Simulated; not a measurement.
## SiS2 (I-42d): phonon inputs changed

Which inputs matter for the phonons of SiS2 (I-42d), and which break the run?

Calculated with an electronic-structure code; DFT PBEsol+D3(BJ), scalar-relativistic, plane waves, PAW.

### 1. The starting structure

The structure is tetragonal, space group I-42d (No. 122). The conventional cell has a = 5.291 Å, b = 5.291 Å, c = 8.697 Å, α = 90.00°, β = 90.00°, γ = 90.00°. Si has 4 S at 2.13 Å nearest. S has 2 Si at 2.13 Å nearest. Farther neighbours and most contacts between anions are not listed.

### 2. Modes at Γ

The cell comes from relaxations at this level that are not shown. The zone centre is the only wavevector solved here; it holds the modes that light can see, as far as symmetry allows. The response to a homogeneous field gives the Born charges and the dielectric tensor, and its change with displacement the Raman tensors.

Contents of input.yaml:

```yaml
crystal:
  lattice:
    - [-2.6454483323, 2.6454483323, 4.3486795926]
    - [2.6454483323, -2.6454483323, 4.3486795926]
    - [2.6454483323, 2.6454483323, -4.3486795926]
  atoms:
    - { symbol: Si, position: [0.0, 0.0, 0.0] }
    - { symbol: Si, position: [0.75, 0.25, 0.5] }
    - { symbol: S, position: [0.375, 0.3651654536, 0.4901654536] }
    - { symbol: S, position: [0.6348345464, 0.125, 0.0098345464] }
    - { symbol: S, position: [0.875, 0.8848345464, 0.5098345464] }
    - { symbol: S, position: [0.1151654536, 0.625, 0.9901654536] }
kpoints:
  mp_grid: { grid: [8, 8, 8] }
hamiltonian:
  xc: pbesol
  dispersion: d3bj
scf:
  occupations: { method: fixed }
output:
  eigenvalues: true
phonons:
  method: dfpt
  dielectric: true
  rigid_motions: translations
  raman: true
```

Command:

```sh
$ dft run input.yaml --threads 4 --pin off --max-ram 7168MiB --backend cpu --events-out ev --progress --plain --runs-dir out
```

Numbers of over 12 decimals in the logs are rounded to 6 here.

What it wrote:

```text
Engine: dft, aarch64-unknown-linux-gnu
Pseudopotentials: kind: paw
Pseudopotential: Si, paw, valence charge 4, recommended cutoff 420 eV (normal), Si.paw
Pseudopotential: S, paw, valence charge 6, recommended cutoff 420 eV (normal), S.paw
Functional definition: PBEsol
  exchange = pbesol_x
  correlation = pbesol_c
Crystal: 6 atoms, lattice volume = 121.735 Å³
Basis set: ecut = 420 eV, 2383 PW (Γ), exchange–correlation on 80×80×80 points (8 copies of the dense FFT grid, shifted against one another)
Bands: 22, of which v1, the nominal top of the filled ones, is band 16 counted from 1 (15 counted from 0)
Symmetry: 8 space group operations
k-points: 260 of 512 (irreducible under 1 space group operation, time reversal used)
Non-local potential: Si, projectors of the file, l = 0: 2, l = 1: 2, l = 2: 2
Non-local potential: S, projectors of the file, l = 0: 2, l = 1: 2, l = 2: 2
PAW form: soft (Blöchl's): semilocal exchange-correlation on the pseudo side does not see the compensation charge
PAW frozen core: Si, regenerated for the run's functional, and the local potential with it (the file was generated under x = pbe(κ = 0.804, μ = 0.219515), c = pbe(β = 0.066725))
PAW frozen core: S, regenerated for the run's functional, and the local potential with it (the file was generated under x = pbe(κ = 0.804, μ = 0.219515), c = pbe(β = 0.066725))
PAW one-centre angular grid: Si, 110 points (default); XC on 64 Gauss nodes
PAW one-centre angular grid: S, 110 points (default); XC on 64 Gauss nodes
Initial density: superposition of atomic densities (neutral atoms: chi_scale 0, normalization atom), corrected by the library's trained network
Initial wavefunctions: pseudopotential atomic-orbital guess
Functional: x = pbesol(κ = 0.804, μ = 0.123457), c = pbesol(β = 0.046)
SCF iter   1: F=—  HF=-4787.893722 eV  |F-HF|=—  |Δ(HF+E_count)|=         —  Δρ=3.81e-3  dr2=2.41e-2  ethr=1.77e-3  ⟨swp⟩=5.3  Hψ=28798  notcnv=0  defer=1030
preconditioner: auto → none  [insulator: Δε(μ)=2.489 eV  Ē_g=10.046 eV  n_scr=14 (ndim 8)  ℏωp=19.0 eV  f_vac=0.000  ε∞_Penn≈4.6]
SCF iter   2: F=—  HF=-4787.886578 eV  |F-HF|=—  |Δ(HF+E_count)|=   7.14e-3  Δρ=1.26e-3  dr2=1.91e-3  ethr=7.54e-5  ⟨swp⟩=2.5  Hψ=11897  notcnv=0  defer=1040
SCF iter   3: F=—  HF=-4787.886872 eV  |F-HF|=—  |Δ(HF+E_count)|=   2.94e-4  Δρ=5.84e-4  dr2=3.59e-4  ethr=5.96e-6  ⟨swp⟩=2.0  Hψ=8885  notcnv=0  defer=1040
SCF iter   4: F=—  HF=-4787.887011 eV  |F-HF|=—  |Δ(HF+E_count)|=   1.39e-4  Δρ=1.54e-4  dr2=2.69e-5  ethr=1.12e-6  ⟨swp⟩=2.0  Hψ=8128  notcnv=0  defer=943
SCF iter   5: F=—  HF=-4787.887022 eV  |F-HF|=—  |Δ(HF+E_count)|=   1.10e-5  Δρ=4.56e-5  dr2=1.22e-6  ethr=8.39e-8  ⟨swp⟩=2.1  Hψ=8112  notcnv=0  defer=462
SCF iter   6: F=—  HF=-4787.887025 eV  |F-HF|=—  |Δ(HF+E_count)|=   2.41e-6  Δρ=4.33e-6  dr2=1.32e-8  ethr=3.81e-9  ⟨swp⟩=2.5  Hψ=10038  notcnv=0  defer=445
SCF iter   7: F=—  HF=-4787.887025 eV  |F-HF|=—  |Δ(HF+E_count)|=   1.57e-8  Δρ=5.23e-7  dr2=3.50e-10  ethr=4.13e-11  ⟨swp⟩=2.0  Hψ=8807  notcnv=0  defer=445
SCF iter   8: F=-4787.887025 eV  HF=-4787.887025 eV  |F-HF|=1.82e-12  |Δ(HF+E_count)|=  1.63e-10  Δρ=6.93e-8  dr2=7.68e-12  ethr=1.00e-12  ⟨swp⟩=14.1  Hψ=41102  notcnv=0
SCF 1 converged in 8 iterations: F = -4787.887025 eV  dr2 = 7.68e-12
  greatest PAW one-centre occupation: 0.863 electrons in one spin orbital (limit 2), on the S atom at site 3 (counted from 0), in its partial waves of l = 0
NSCF: frozen V_eff on 3 k-points
DFPT response loops at Γ: preconditioner auto → none (the input reference at scf.mixing.eps_inf says where Resta's filter doesn't serve); β = 0.50; Broyden in place of MSR1
── the response to a field inside a basis, on 8×8×8 k-points: an SCF that follows is theirs, and a resumed run solves both again ──
Bands: 17, of which v1, the nominal top of the filled ones, is band 16 counted from 1 (15 counted from 0)
k-points: 56 of 512 (time reversal used)
Initial density: handed on by an earlier stage of this run
Initial wavefunctions: pseudopotential atomic-orbital guess (no wavefunctions were taken with the density)
Eigensolver: Dense (56 Hₖ)
SCF iter   1: F=—  HF=-4787.880388 eV  |F-HF|=—  |Δ(HF+E_count)|=         —  Δρ=6.57e-5  dr2=1.01e-6  ethr=1.00e-1
preconditioner: auto → none  [insulator: Δε(μ)=2.583 eV  Ē_g=8.951 eV  n_scr=14 (ndim 8)  ℏωp=19.0 eV  f_vac=0.000  ε∞_Penn≈5.5]
SCF iter   2: F=—  HF=-4787.880389 eV  |F-HF|=—  |Δ(HF+E_count)|=   1.24e-6  Δρ=3.26e-5  dr2=2.44e-7  ethr=3.16e-9
SCF iter   3: F=—  HF=-4787.880390 eV  |F-HF|=—  |Δ(HF+E_count)|=   4.64e-7  Δρ=4.12e-6  dr2=4.70e-8  ethr=7.63e-10
SCF iter   4: F=—  HF=-4787.880390 eV  |F-HF|=—  |Δ(HF+E_count)|=   1.29e-8  Δρ=6.29e-7  dr2=3.04e-10  ethr=1.47e-10
SCF iter   5: F=-4787.880390 eV  HF=-4787.880390 eV  |F-HF|=1.18e-11  |Δ(HF+E_count)|=  1.63e-10  Δρ=1.19e-7  dr2=7.33e-12  ethr=1.00e-12
SCF 1 converged in 5 iterations: F = -4787.880390 eV  dr2 = 7.33e-12
  greatest PAW one-centre occupation: 0.863 electrons in one spin orbital (limit 2), on the S atom at site 4 (counted from 0), in its partial waves of l = 0
DFPT response loops at Γ: mixed as the last ones told, above
DFPT response loops at Γ: mixed as the last ones told, above
SCF converged after 8 iterations
Free energy (F): -4787.887025 eV
Harris-Foulkes:  -4787.887025 eV  (|F-HF|=1.82e-12)
Internal energy: -4787.887025 eV  (E = F + TS)
E sigma→0 (E₀):  -4787.887025 eV
Fermi energy:    4.673844 eV
--- Per-component energies (eV) ---
  E_band       = -24.615239
  E_kinetic    = 514.045719
  E_local      = -597.840875  (includes V_loc(G=0)·N_el)
  E_nonlocal   = 165.260055
  E_hartree    = 182.252123
  E_xc         = -495.652695
  E_vxc        = -445.489608  (∫ρ·V_xc dr)
  E_paw        = -3334.701626  (= ΣΔE_a)
  E_vpaw       = -25.094810  (= ΣTr[D̂ρ^β])
  E_aug_tail   = 0.000017  (compensation charges beyond the density's cutoff)
  E_ewald      = -1220.101943
  E_disp       = -1.458719  (pairwise vdW)
  E_core_change = 0.310919  (= ΣΔE_core)
  E_smearing   = -0.000000  (= −TS)
  E_closure    = -0.000000  (closes the sum)
  Σ components = -4787.887025   (vs F -4787.887025, Δ=0.00e0)
--- Band table (eV; the first three rows and the last of 260) ---
  k-point 0: bands = [... 12 lower, 2.8926, 4.2816, 4.2816, 4.6233, 7.2058, 8.3150, 8.8459, 10.2599, ... 2 higher]
  k-point 1: bands = [... 12 lower, 3.0114, 3.8405, 4.2290, 4.4293, 7.4775, 8.6978, 9.1497, 10.0916, ... 2 higher]
  k-point 2: bands = [... 12 lower, 3.0777, 3.8057, 3.9553, 4.1467, 7.9075, 9.1393, 9.3986, 9.9131, ... 2 higher]
  k-point 259: bands = [... 12 lower, 2.7856, 2.7856, 4.2998, 4.2998, 7.7555, 7.7555, 7.7853, 7.7853, ... 2 higher]
--- Phonons (Γ-DFPT): 5 representative perturbations + reference, on 260 of 512 k-points (Σ response iterations 15) ---
  k mesh reduced under 1 symmetry operation, with k and −k counted as one. Each operation leaves every solved perturbation unchanged. A smaller set is not considered because the run solves the response to a homogeneous field
  ASR residual: 1.736e-5 → 0.000e0 eV/Å²; symmetrization residual: 2.349e-6 eV/Å²
  pairwise dispersion correction: d3bj (s6 = 1.0, s8 = 2.9491, a1 = 0.4466, a2_bohr = 6.1742), with the weights of each atom's references fixed at the reference crystal's, and the forces and stress that the weights' published response gives there kept as a pressure on the atom's counted neighbours (hamiltonian.dispersion)
  ASR residual per site (eV/Å²): 1.19e-5 1.19e-5 1.74e-5 1.74e-5 1.74e-5 1.74e-5
  Γ frequencies (cm⁻¹): 0.00 0.00 0.00 126.23 126.23 176.44 202.05 225.50 225.50 276.10 327.36 403.50 463.01 492.97 497.40 497.40 552.02 552.02
  ε∞ (high-frequency dielectric tensor):
        5.854827    -0.000000    -0.000000
       -0.000000     5.854827     0.000000
       -0.000000     0.000000     6.039899
  ε⁰ (static dielectric tensor: ions relaxed, cell fixed):
        7.949479     0.000000    -0.000000
        0.000000     7.949479     0.000000
       -0.000000     0.000000     9.157749
  ε⁰ − ε∞ (ionic part):
        2.094652     0.000000    -0.000000
        0.000000     2.094652     0.000000
       -0.000000     0.000000     3.117850
  softest optical mode at Γ: 126.23 cm⁻¹; the repairs (sum rule, projections) moved no ω² at Γ by more than (0.76 cm⁻¹)²
  Born effective charges Z* (e; rows j = field, columns β = displacement):
    site 0:
         2.91868   -0.97123   -0.00000
         0.97123    2.91868   -0.00000
        -0.00000    0.00000    3.05151
    site 1:
         2.91868    0.97123   -0.00000
        -0.97123    2.91868    0.00000
        -0.00000   -0.00000    3.05151
    site 2:
        -0.99157   -0.00000    0.00000
        -0.00000   -1.92712   -0.78876
         0.00000   -0.75205   -1.52575
    site 3:
        -1.92712   -0.00000    0.78876
        -0.00000   -0.99157    0.00000
         0.75205    0.00000   -1.52575
    site 4:
        -0.99157    0.00000    0.00000
        -0.00000   -1.92712    0.78876
         0.00000    0.75205   -1.52575
    site 5:
        -1.92712   -0.00000   -0.78876
        -0.00000   -0.99157    0.00000
        -0.75205    0.00000   -1.52575
  Z* charge neutrality: 2.559e-3 e pre-enforcement
  solved inside a basis spanned on kpoints, on 8×8×8 k-points: ε∞ is read to err by 2.4e-2, Z* by 1.5e-2 e (field_mesh: kpoints solves on kpoints); Z* is corrected for what the basis lacks
  Raman tensors (in the event stream and the table raman_tensors.tsv): an entry may err by 9.8e-3 Å², one of the second-order susceptibility by 1.8e-2 pm/V (basis, points and sum rule); their sum over the sites missed zero by 6.483e-5 Å² ahead of its enforcement
  optical modes at Γ without the LO–TO term, one row a degenerate level:
      ω (cm⁻¹)  modes    IR ((D/Å)²/amu)  static Raman (Å⁴/amu)  depolarisation
        126.23      2             0.8022                73.7004           0.750
        176.44      1             0.0000                 0.0000               —
        202.05      1             3.4160                48.8007           0.750
        225.50      2             0.6325                59.3774           0.750
        276.10      1             0.0000                42.0747           0.750
        327.36      1             0.0000               972.5431           0.004
        403.50      1             0.0000                 0.0000               —
        463.01      1            20.2112                55.4892           0.750
        492.97      1             0.0000                28.1477           0.750
        497.40      2            37.8304                16.1053           0.750
        552.02      2             7.1365                11.3159           0.750
  optical modes at Γ + LO–TO along q̂ = [1.0000, 0.0000, 0.0000]:
      ω (cm⁻¹)  modes    IR ((D/Å)²/amu)  static Raman (Å⁴/amu)  depolarisation
        126.23      1             0.4011                36.8502           0.750
        129.80      1             0.2332                26.7301           0.750
        176.44      1             0.0000                 0.0000               —
        202.05      1             3.4160                48.8007           0.750
        225.50      1             0.3162                29.6887           0.750
        227.11      1             0.1876                24.0822           0.750
        276.10      1             0.0000                42.0747           0.750
        327.36      1             0.0000               972.5431           0.004
        403.50      1             0.0000                 0.0000               —
        463.01      1            20.2112                55.4892           0.750
        492.97      1             0.0000                28.1477           0.750
        497.40      1            18.9152                 8.0526           0.750
        533.48      1             4.9649                53.3525           0.750
        552.02      1             3.5682                 5.6579           0.750
        579.07      1            17.8151                46.2631           0.750
  optical modes at Γ + LO–TO along q̂ = [0.0000, 1.0000, 0.0000]:
      ω (cm⁻¹)  modes    IR ((D/Å)²/amu)  static Raman (Å⁴/amu)  depolarisation
        126.23      1             0.4011                36.8502           0.750
        129.80      1             0.2332                26.7301           0.750
        176.44      1             0.0000                 0.0000               —
        202.05      1             3.4160                48.8007           0.750
        225.50      1             0.3162                29.6887           0.750
        227.11      1             0.1876                24.0822           0.750
        276.10      1             0.0000                42.0747           0.750
        327.36      1             0.0000               972.5431           0.004
        403.50      1             0.0000                 0.0000               —
        463.01      1            20.2112                55.4892           0.750
        492.97      1             0.0000                28.1477           0.750
        497.40      1            18.9152                 8.0526           0.750
        533.48      1             4.9649                53.3525           0.750
        552.02      1             3.5682                 5.6579           0.750
        579.07      1            17.8151                46.2631           0.750
  optical modes at Γ + LO–TO along q̂ = [0.0000, 0.0000, 1.0000]:
      ω (cm⁻¹)  modes    IR ((D/Å)²/amu)  static Raman (Å⁴/amu)  depolarisation
        126.23      2             0.8022                73.7004           0.750
        176.44      1             0.0000                 0.0000               —
        219.43      1             1.8457                30.2745           0.750
        225.50      2             0.6325                59.3774           0.750
        276.10      1             0.0000                42.0747           0.750
        327.36      1             0.0000               972.5431           0.004
        403.50      1             0.0000                 0.0000               —
        492.97      1             0.0000                28.1477           0.750
        497.40      2            37.8304                16.1053           0.750
        524.97      1            21.7816               205.9011           0.750
        552.02      2             7.1365                11.3159           0.750
```

Wall time 20 min (4 threads of Arm Neoverse N1, shared host); peak memory 3 GiB; 42 min of CPU time.

The column dr2 measures how far the density is from self-consistency, as an energy; F and HF (Harris–Foulkes) agree once it is small.

This step gave:

```
gap on the k-mesh                                       : 2.532 eV
volume per atom                                         : 20.29 Å³
sum-rule residual before enforcement                    : 1.74e-5 eV/Å²
miss of the charge sum rule                             : 0.002559 e
estimated error of the dielectric tensor                : 0.02364
estimated error of the Born charges                     : 0.01516 e
point group                                             : -42m
highest optical mode at the zone centre (no LO-TO term) : 552.0 cm⁻¹
lowest optical zone-centre mode                         : 126.2 cm⁻¹
mean high-frequency dielectric constant                 : 5.917
largest Born charge (third of the trace)                : 2.963 e
mean static dielectric constant                         : 8.352
top of the zone-centre spectrum with the field          : 579.1 cm⁻¹
```

Without the LO-TO term. Patterns of degenerate modes are one choice out of their space. The modes at Γ (shares of kinetic energy by element, %):

| mode | frequency (cm⁻¹) | symmetry | Si % | S % |
| --- | --- | --- | --- | --- |
| 1 | 0.0 | acoustic | 30 | 70 |
| 2 | 0.0 | acoustic | 30 | 70 |
| 3 | 0.0 | acoustic | 30 | 70 |
| 4 | 126.2 | E | 6 | 94 |
| 5 | 126.2 | E | 6 | 94 |
| 6 | 176.4 | A2 | 0 | 100 |
| 7 | 202.1 | B2 | 26 | 74 |
| 8 | 225.5 | E | 42 | 58 |
| 9 | 225.5 | E | 42 | 58 |
| 10 | 276.1 | B1 | 37 | 63 |
| 11 | 327.4 | A1 | 0 | 100 |
| 12 | 403.5 | A2 | 0 | 100 |
| 13 | 463.0 | B2 | 44 | 56 |
| 14 | 493.0 | B1 | 63 | 37 |
| 15 | 497.4 | E | 56 | 44 |
| 16 | 497.4 | E | 56 | 44 |
| 17 | 552.0 | E | 66 | 34 |
| 18 | 552.0 | E | 66 | 34 |

Displacements in mode 5 (126.2 cm⁻¹), the largest set to 1:
```
Si1 -0.20  0.29  0.00
Si2  0.24  0.26  0.00
S3   0.04 -0.76  1.00
S4  -0.06  0.52 -0.07
S5   0.04 -0.76 -1.00
S6  -0.06  0.52  0.07
```

Displacements in mode 17 (552.0 cm⁻¹), the largest set to 1:
```
Si1  0.00  1.00  0.00
Si2  1.00 -0.04  0.00
S3  -0.48  0.04  0.06
S4   0.04 -0.46 -0.06
S5  -0.48  0.04 -0.06
S6   0.04 -0.46  0.06
```

Before it was imposed, the acoustic sum rule was missed by 1.7e-5 eV/Å² and the charge sum rule by 0.0026 e. Small misses are needed for a sound result but don't prove that mesh and cutoff are converged. The lowest optical mode is real, 126 cm⁻¹.

### 3. Test: Raman by displacements

The change under test: Raman by displacements. Against the base run the input also has a cap on SCF iterations.

Edit input.yaml of step 2 so:

```diff
@@ -19,2 +19,3 @@
   occupations: { method: fixed }
+  max_iter: 70
 output:
@@ -22,5 +23,6 @@
 phonons:
-  method: dfpt
+  method: fd
   dielectric: true
   rigid_motions: translations
+  supercell: [1, 1, 1]
   raman: true
```

What it wrote:

```text
Error: invalid value for `phonons.raman`: set with method: fd — Raman tensors are formed of the response to a field inside a basis, which finite displacements do not solve; remove raman or use method: dfpt
```

Elapsed: 0.05 s, on 4 threads; peak memory 0.07 GiB.

The program refused the input before any cycle.

The program's message: “Error: invalid value for `phonons.raman`: set with method: fd — Raman tensors are formed of the response to a field inside a basis, which finite displacements do not solve; remove raman or use method: …”

The fault put into the input: Raman tensors asked of finite displacements.

[end of part 1 of 2]

[Logs are printed without paths, hosts, clocks, repeated set-up lines and the standing remarks that a program may print on its own settings, such as how far it seeks lower states.]

[Hosts, paths, dates, database ids (printed as entryN), source tags and the programs' standing remarks are cut or masked in the printed files.]
